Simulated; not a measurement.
# H_F (+1) in a 54-atom cell of KF (Fm-3m), part 2 of 3

Aim: the structure, spin and electronic states of H_F in KF (Fm-3m) with charge +1. The model is a cell of 54 host atoms with 1 F taken out and 1 H put in.

Plane-wave PAW DFT, PBEsol and HSE06; relaxation and single points of a defect supercell at fixed charge in a uniform background.

So far: Starting point; Relaxing the atoms, PBEsol.

## (3) Geometry, HSE06

Level of this step: plane-wave PAW DFT, HSE06; relaxation of all atoms of a supercell at fixed charge in a uniform background; PAW set soft_1.

A change of functional changes the forces, most of all where a carrier localises, so the structure is relaxed again under HSE06.

The sampling is now the zone centre alone.

File qp1_M1.hrelax/input.yaml:

```yaml
crystal:
  checkpoint: "../qp1_M1.relax.run"
  host: checkpoint
total_charge: 1
basis:
  ecutwfc: 420
  xc_grid: 2
hamiltonian:
  xc: hse06
  pseudopotentials: { kind: paw, paw: { folder: soft_1 } }
kpoints:
  mp_grid: { grid: [1, 1, 1] }
magnetization:
  spin_polarized: true
  initial_magnetization: 1
  spin_locking: { lock_magnetization: hard }
scf:
  occupations: { method: fixed }
  max_iter: 80
output:
  forces: true
  charged_corrections:
    epsilon: 2.02
    static_epsilon: 6.21
    defect_position: [0.5, 0.5, 0.5]
relax:
  f_tol: 0.03
  max_steps: 40
  escape_saddle: false
checkpoint:
  read: "../qp1_M1.relax.run"
  write: "../qp1_M1.hrelax.run"
  compress: false
  write_wavefunctions: true
  write_every: 100000
```

The run is started by

```bash
$ dft run input.yaml --threads 4 --pin off --max-ram 14131MiB --backend cpu --events-out ev --progress --plain --runs-dir out
```

Numbers of over 12 decimals in the logs are rounded to 6 here.

Log:

```text
[...]
Warning: checkpoint.read: hamiltonian.xc differs: saved pbesol, current hse06; the SCF iterates under this deck's functional from the saved state
crystal.checkpoint: the structure is that of <dir>, a `relax` run, at its step 4: its result, under pbesol at a charge of 1 e; 54 atoms read, 0 with a starting moment; this deck's functional is hse06; crystal.structure_sha256 for this input is
exact exchange: scf.exx.singularity resolves to wigner_seitz, which cuts the screened interaction at the faces of the exchange supercell's Wigner-Seitz cell, so that each pair interacts once, at the shortest of its separations (the periodic images that this [...]
[...]
davidson cushion auto → on  (no smearing: the cushion is to keep the highest requested band from converging to the state above it; pin scf.eigensolver.cushion to override)
Crystal: 54 atoms, lattice volume = 1009.949 Å³
Basis set: ecut = 420 eV, 19795 PW (Γ), exchange–correlation on 160×160×160 points (8 copies of the dense FFT grid, shifted against one another)
Bands: 267, of which v1, the nominal top of the filled ones, is band 213 counted from 1 (212 counted from 0)
Symmetry: 1 space group operations
[...]
k-points: 1
[...]
Starting moments: Σ|m| = 1 μB on 54 of 54 sites; this step starts from the density that it was given
[...]
iter 1 solved again at ethr=2.76e-4 eV; its pass at ethr=1.00e-1 eV (dr2=1.17e0 eV) is discarded
[...]
SCF iter   8: F=-62625.637880 eV  HF=-62625.637880 eV  |F-HF|=1.52e-7  |Δ(HF+E_count)|=   4.99e-6  Δρ=1.97e-6 (↑1.65e-6 ↓1.97e-6)  dr2=8.38e-8  dr2_m=8.43e-9  M=1.000 μB ∫|m|=1.025 μB  ethr=7.64e-11  ⟨swp⟩=8.0  Hψ=1858  notcnv=0  defer=1
SCF 1 converged in 8 iterations: F = -62625.637880 eV  dr2 = 8.38e-8
[...]
Exchange kernel: α = 0.2500, screened, ω = 0.2079 Å⁻¹, Wigner–Seitz truncation, v(0) = 920.7640 eV·Å³, q-mesh 1×1×1, nearest image of the exchange supercell L = 11.26 Å, pair-density grid 45×45×45, without the augmentation charges, whose exchange is taken in [...]
Frozen-core exchange: fock
[...]
SCF iter   1: F=—  HF=-62644.788164 eV  |F-HF|=—  |Δ(HF+E_count)|=         —  Δρ=3.70e-3 (↑3.65e-3 ↓3.70e-3)  dr2=6.55e-1  dr2_m=7.11e-5  M=1.000 μB ∫|m|=1.031 μB  β_m=0.30  ethr=7.64e-5  ⟨swp⟩=5.0  Hψ=2918  notcnv=0
eigensolver tolerance schedule calibrated: the retry pair's looser diagonalisation under-reported the residual by θ = 0.49 (0.16/decade); [...]
SCF iter   2: F=—  HF=-62644.699543 eV  |F-HF|=—  |Δ(HF+E_count)|=   8.86e-2  Δρ=1.96e-3 (↑1.94e-3 ↓1.96e-3)  dr2=1.61e-1  dr2_m=5.02e-5  M=1.000 μB ∫|m|=1.025 μB  β_m=0.41  ethr=6.07e-5  ⟨swp⟩=3.0  Hψ=1379  notcnv=0
[...]
SCF iter   7: F=-62644.656196 eV  HF=-62644.656203 eV  |F-HF|=6.35e-6  |Δ(HF+E_count)|=   4.74e-5  Δρ=1.76e-5 (↑1.59e-5 ↓1.76e-5)  dr2=9.92e-6  dr2_m=5.02e-8  M=1.000 μB ∫|m|=1.022 μB  ethr=2.64e-8  ⟨swp⟩=5.0  Hψ=1639  notcnv=0
SCF 2 stopped early in 7 iterations: F = -62644.656196 eV  dr2 = 9.92e-6
  Residual-converged pass: ⟨swp⟩=3.0  Hψ=1479  notcnv=0  max |occ|·‖R‖ = 5.6e-6 eV (tolerance 6.7e-6 eV)  dr2=9.90e-6  dr2_m=5.09e-8  dr2_onsite=3.48e-7  max |Δocc| = 0.0e0
hybrid outer 1: dexx = +1.024e-1 eV, tail = 1.59e-4 eV
SCF iter   1: F=—  HF=-62644.657454 eV  |F-HF|=—  |Δ(HF+E_count)|=         —  Δρ=1.96e-5 (↑1.90e-5 ↓1.96e-5)  dr2=5.75e-6  dr2_m=9.39e-9  M=1.000 μB ∫|m|=1.022 μB  β_m=0.30  ethr=1.87e-7  ⟨swp⟩=3.5  Hψ=1345  notcnv=0
[...]
SCF iter   5: F=-62644.657456 eV  HF=-62644.657456 eV  |F-HF|=6.29e-8  |Δ(HF+E_count)|=   4.65e-8  Δρ=1.73e-6 (↑1.63e-6 ↓1.73e-6)  dr2=7.59e-8  dr2_m=9.23e-11  M=1.000 μB ∫|m|=1.022 μB  ethr=6.23e-11  ⟨swp⟩=4.0  Hψ=1220  notcnv=0
SCF 3 converged in 5 iterations: F = -62644.657456 eV  dr2 = 7.59e-8
[...]
hybrid outer 2: dexx = +1.886e-6 eV, tail = 2.01e-7 eV, Δε = 1.06e-3 eV (about 4.06e-5 eV left of the loop's levels), ΔF = 9.81e-4 eV/Å (tail 2.90e-4)
this state was not tested for a lower state beside it, because the functional holds exact exchange (a hybrid, or Hartree-Fock), whose exchange loop this test does not read (fock_operator); [...]
relax step   1: F+E_penalty+E_count = -62644.65745629 eV  Δ(F+E_penalty+E_count) = +0.000e0 eV  max|allowed force component| = 2.968e-2 eV/Å  Δτ_max = 0.0000 Å  (20 SCF iters, accepted)
hybrid SCF converged: 2 outer / 12 inner (+8 warm-up), last move |dexx| = 1.89e-6 eV, tail = 2.01e-7 eV
Magnetization: 1.0000 μB (213.0000 up, 212.0000 down)
Absolute magnetization: 1.0227 μB (∫|ρ↑−ρ↓|, with the PAW one-centre terms)
[...]
Per-site moments (μB) at R_I (Å): [(3.0918606578800885e-5, 1.081410), (-1.580507942925484e-8, 1.091864), (4.956755887391798e-6, 1.092006), [... 51 left out ...]
Free energy (F): -62644.657456 eV
[...]
Internal energy: -62644.657456 eV  (E = F + TS)
E sigma→0 (E₀):  -62644.657456 eV
Fermi energy:    0.055747 (↑ 0.055198, ↓ 0.055747) eV
[...]
--- Forces (eV/Å), atoms counted from 1 ---
  atom   1  K      0.00002193    -0.00062098     0.00039560
  atom   2  F      0.00238265     0.00256636     0.00267250
  [... 7 atoms left out ...]
  atom  10  F     -0.00008087     0.00281096     0.00174500
  [... 11 atoms left out ...]
  atom  22  F      0.00069212     0.00056806     0.00226592
  [... 1 atom left out ...]
  atom  24  F     -0.00059372    -0.00172462     0.00132871
  [... 3 atoms left out ...]
  atom  28  H     -0.00433426     0.00094927     0.00045905
  atom  29  K     -0.00027545    -0.00067741     0.02912054
  [... 3 atoms left out ...]
  atom  33  K     -0.00078884     0.02757030    -0.00023394
  [... 1 atom left out ...]
  atom  35  K     -0.02690746     0.00187227    -0.00037108
  [... 9 atoms left out ...]
  atom  45  K      0.02967706     0.00090082     0.00090163
  [... 1 atom left out ...]
  atom  47  K      0.00088847    -0.02757455     0.00084617
  [... 3 atoms left out ...]
  atom  51  K      0.00032540    -0.00015620    -0.02843463
  [... 3 atoms left out ...]
  max |Σ_I F_I| component: 1.30e-5 eV/Å
--- Charged-cell corrections in eV (Makov–Payne, q = +1.000 e, ε = 6.210) ---
[...]
E_corr1          = +0.333762  (monopole, q²α_M/2εL)
[...]
--- Band table (eV) ---
[...]
guard bands above this table: 25 of the run's 267 bands. The solve was not asked for them (output.publish_guard_bands: true or output.eigenvalues: true publishes all)
--- Relaxed structure (1 steps of the walk, 1 accepted, 0 SCFs on fresh bases) ---
  F+E_penalty+E_count = -62644.65745629 eV   max|allowed force component| = 2.968e-2 eV/Å
  atoms:
    - { symbol: K, position: [0.000228, 0.000406, -0.000238] }
    - { symbol: F, position: [0.166512, 0.166631, 0.165887] }
    [... 7 atoms left out ...]
    - { symbol: F, position: [0.173191, 0.500522, 0.499706] }
    [... 11 atoms left out ...]
    - { symbol: F, position: [0.500109, 0.173470, 0.499814] }
    [... 1 atom left out ...]
    - { symbol: F, position: [0.500246, 0.173422, 0.826759] }
    [... 3 atoms left out ...]
    - { symbol: H, position: [0.499240, 0.501198, 0.500377] }
    - { symbol: K, position: [0.320702, 0.321034, 0.679281] }
    [... 3 atoms left out ...]
    - { symbol: K, position: [0.320828, 0.679940, 0.320285] }
    [... 1 atom left out ...]
    - { symbol: K, position: [0.320703, 0.680022, 0.679092] }
    [... 9 atoms left out ...]
    - { symbol: K, position: [0.679506, 0.321081, 0.320355] }
    [... 1 atom left out ...]
    - { symbol: K, position: [0.679667, 0.321040, 0.679024] }
    [... 3 atoms left out ...]
    - { symbol: K, position: [0.679718, 0.679772, 0.320356] }
    [... 3 atoms left out ...]
```

Run time: 3.7 min. Hardware: 4 threads of Arm Neoverse V1, shared host; peak memory 2.8 GiB.

No atom moved by 0.005 Å in the relaxation.

The largest force component ends at 0.0297 eV/Å, within the tolerance of 0.03 eV/Å.

## (4) Single point

Exact exchange opens the gap and lessens the self-interaction that spreads bound carriers; this run is a single point that starts from the saved hybrid relaxation. This run also reports how far each state near the gap is spread, and the spin density at the nuclei.

The sampling is now one point at (¼, ¼, ¼).

File qp1_M1.hybq/input.yaml:

```yaml
crystal:
  checkpoint: "../qp1_M1.hrelax.run"
  host: checkpoint
total_charge: 1
basis:
  ecutwfc: 420
  xc_grid: 2
hamiltonian:
  xc: hse06
  pseudopotentials: { kind: paw, paw: { folder: soft_1 } }
kpoints:
  mp_grid: { grid: [1, 1, 1], shift: [0.25, 0.25, 0.25] }
magnetization:
  spin_polarized: true
  initial_magnetization: 1
  spin_locking: { lock_magnetization: hard }
scf:
  occupations: { method: fixed }
  max_iter: 80
output:
  forces: true
  charged_corrections:
    epsilon: 2.02
    static_epsilon: 6.21
    defect_position: [0.5, 0.5, 0.5]
  eigenvalues: true
  eigenstates: { localisation: true }
  populations: true
  efg: {}
  write_density: true
  write_potential: true
  volumetric_format: npy
checkpoint:
  read: "../qp1_M1.hrelax.run"
  write: "../qp1_M1.hybq.run"
  compress: false
  write_wavefunctions: false
  write_every: 100000
```

Log:

```text
[...]
Warning: kpoints.mp_grid.shift: disabling space-group detection — at a shift other than 0 and half a step a hybrid functional's run that is held to the crystal's symmetry can end above its lowest state, and by default nothing tells of it, so the full k-mesh [...]
[...]
Crystal: 54 atoms, lattice volume = 1009.949 Å³
Basis set: ecut = 420 eV, 19795 PW (Γ), exchange–correlation on 160×160×160 points (8 copies of the dense FFT grid, shifted against one another)
Bands: 267, of which v1, the nominal top of the filled ones, is band 213 counted from 1 (212 counted from 0)
Symmetry: 1 space group operations
k-points: 1
[...]
Stability of the state it starts from, as read at its close in the collinear treatment: not read, because the functional holds exact exchange (a hybrid, or Hartree-Fock), whose exchange loop this test does not read (fock_operator); its run was given moments
[...]
E_corr1          = +1.026070  (monopole, q²α_M/2εL)
  F Makov-Payne    = n/a  (the rows are of the electrons' constant alone; dft place-levels tells what screens the charge)
[...]
--- Band table (eV) ---
[...]
--- Löwdin populations: 54 sites ---
  site symbol       q [e]    m [muB]
     0      K      8.1261     0.0002
     1      F      7.8029    -0.0000
  [... 7 atoms left out ...]
     9      F      7.8023     0.0012
  [... 11 atoms left out ...]
    21      F      7.8023     0.0011
  [... 1 atom left out ...]
    23      F      7.8024     0.0011
  [... 3 atoms left out ...]
    27      H      0.9533     0.9282
    28      K      8.1247     0.0088
  [... 3 atoms left out ...]
    32      K      8.1247     0.0088
  [... 1 atom left out ...]
    34      K      8.1248     0.0089
  [... 9 atoms left out ...]
    44      K      8.1246     0.0087
  [... 1 atom left out ...]
    46      K      8.1247     0.0088
  [... 3 atoms left out ...]
    50      K      8.1247     0.0088
  [... 3 atoms left out ...]
  spilling = 0.004251 (of n_electrons = 425.000000)
[key lines of the parts left out:]
Magnetization: 1.0000 μB (213.0000 up, 212.0000 down)
Free energy (F): -62644.664501 eV
Fermi energy:    0.031912 (↑ 0.031403, ↓ 0.031912) eV
```

Wall time 11 min (4 threads); peak memory 4.8 GiB.

Under HSE06 at one point at (¼, ¼, ¼) the largest force component on this structure is 0.03 eV/Å.

From eigenstates.tsv, first k-point; energies on the run's zero. The participation number counts the atoms that a state is spread over, of 54; bands count from 0.

```
spin  band  energy (eV)  occupation  participation  largest share on  share
down   206        0.001        1.00           11.3                F2   0.14
down   207        0.001        1.00           11.3                F2   0.14
down   208        0.003        1.00           13.6                F2   0.12
down   209        0.005        1.00           11.1                F8   0.12
down   210        0.032        1.00           14.4               F52   0.10
down   211        0.032        1.00           14.4               F48   0.10
down   212        4.643        0.00            1.6               H28   0.78
down   213        8.668        0.00           52.8               H28   0.03
down   214        9.645        0.00           23.5               H28   0.15
down   215        9.761        0.00           11.2               H28   0.24
down   216        9.761        0.00           11.3               H28   0.24
  up   207        0.001        1.00           11.1                F2   0.15
  up   208        0.001        1.00           11.1                F2   0.15
  up   209        0.003        1.00           13.5                F2   0.12
  up   210        0.005        1.00           11.1                F8   0.12
  up   211        0.031        1.00           14.3               F52   0.10
  up   212        0.031        1.00           14.3               F48   0.10
  up   213        8.556        0.00           53.3               H28   0.03
  up   214        9.387        0.00           11.2               H28   0.26
  up   215        9.433        0.00            7.2               H28   0.33
  up   216        9.433        0.00            7.2               H28   0.33
  up   217       10.157        0.00           43.1               H28   0.08
```

Under HSE06 at one point at (¼, ¼, ¼), the highest filled state is spin down, spread over 14 of 54 atoms, and the lowest empty one, 4.61 eV above it, is spin down, spread over 2 of 54 atoms.

Valence electrons by atom (Löwdin), nearest atoms first, with the excess over far atoms of the same element, which can also hold differences between inequivalent host sites (the log counts sites from 0):

```
atom  distance from the centre (Å)  electrons  excess
 H28                          0.01      0.953       -
 K29                          2.85      8.125   0.000
 K45                          2.86      8.125   0.000
 K47                          2.86      8.125   0.000
 K33                          2.86      8.125   0.000
 K35                          2.86      8.125   0.000
 K51                          2.86      8.125   0.000
 F22                          3.68      7.802  -0.001
```

The largest moments in the atoms' spheres: H28 0.86, K35 0.00, K33 0.00, K29 0.00, K51 0.00, K47 0.00 μB.

Contact couplings A = (2/3) μ0 ge μB gN μN ρs / (2S h), for each element's most abundant magnetic isotope:

```
atom  isotope  distance from the centre (Å)  contact spin density (e/Å³)  A (MHz)
 H28       1H                          0.01                         2.23   1476.9
 K35      39K                          2.86                       0.0634      2.0
 K33      39K                          2.86                       0.0618      1.9
 K29      39K                          2.85                       0.0613      1.9
 K51      39K                          2.86                       0.0608      1.9
 K47      39K                          2.86                       0.0608      1.9
 K45      39K                          2.86                       0.0590      1.8
 F18      19F                          5.34                      0.00272      1.7
 F14      19F                          5.34                      0.00267      1.7
  F6      19F                          5.34                      0.00266      1.7
```

Spin density in the ac plane at fractional y = 0.500, through the centre, with atoms of F and H within 0.45 Å of it.

Values in units of 1e-1 e/Å³, 13 rows by 16 columns, each cell a mean:
```
0.0 0.0 0.0 0.0 0.0 0.0 0.0 0.0 0.0 0.0 0.0 0.0 0.0 0.0 0.0 0.0
0.0 0.0 0.0 0.0 0.0 0.0 0.0 0.0 0.0 0.0 0.0 0.0 0.0 0.0 0.0 0.0
0.0 0.0 0.0 0.0 0.0 0.0 0.0 0.0 0.0 0.0 0.0 0.0 0.0 0.0 0.0 0.0
0.0 0.0 0.0 0.0 0.0 0.0 0.0 0.0 0.0 0.0 0.0 0.0 0.0 0.0 0.0 0.0
0.0 0.0 0.0 0.0 0.0 0.0 0.1 0.1 0.0 0.0 0.0 0.0 0.0 0.0 0.0 0.0
0.0 0.0 0.0 0.0 0.0 0.1 0.5 1.9 1.1 0.1 0.0 0.0 0.0 0.0 0.0 0.0
0.0 0.0 0.0 0.0 0.0 0.0 0.3 3.7 6.1 0.8 0.1 0.0 0.0 0.0 0.0 0.0
0.0 0.0 0.0 0.0 0.0 0.0 0.0 0.3 1.0 0.6 0.1 0.0 0.0 0.0 0.0 0.0
0.0 0.0 0.0 0.0 0.0 0.0 0.0 0.0 0.0 0.1 0.0 0.0 0.0 0.0 0.0 0.0
0.0 0.0 0.0 0.0 0.0 0.0 0.0 0.0 0.0 0.0 0.0 0.0 0.0 0.0 0.0 0.0
0.0 0.0 0.0 0.0 0.0 0.0 0.0 0.0 0.0 0.0 0.0 0.0 0.0 0.0 0.0 0.0
0.0 0.0 0.0 0.0 0.0 0.0 0.0 0.0 0.0 0.0 0.0 0.0 0.0 0.0 0.0 0.0
0.0 0.0 0.0 0.0 0.0 0.0 0.0 0.0 0.0 0.0 0.0 0.0 0.0 0.0 0.0 0.0
```
Columns run along a (11.3 Å), rows up along c (11.3 Å). Atoms in or near the plane, at fractional coordinates: F at (0.17, 0.17), F at (0.17, 0.50), F at (0.17, 0.83), F at (0.50, 0.17), H at (0.50, 0.50), F at (0.50, 0.83), F at (0.83, 0.17), F at (0.83, 0.50), F at (0.83, 0.83).

[end of part 2 of 3]

[Logs are printed without paths, hosts, clocks, repeated set-up lines and the standing remarks that a program may print on its own settings, such as how far it seeks lower states.]

[Hosts, paths, dates, database ids (printed as entryN), source tags and the programs' standing remarks are cut or masked in the printed files.]

[A defect's name tells the site on which it was built; relaxed atoms can leave that site.]

[For some hosts the program warned that the k-mesh of the response run may be too coarse for force constants and the static dielectric constant; such warnings are not shown here.]
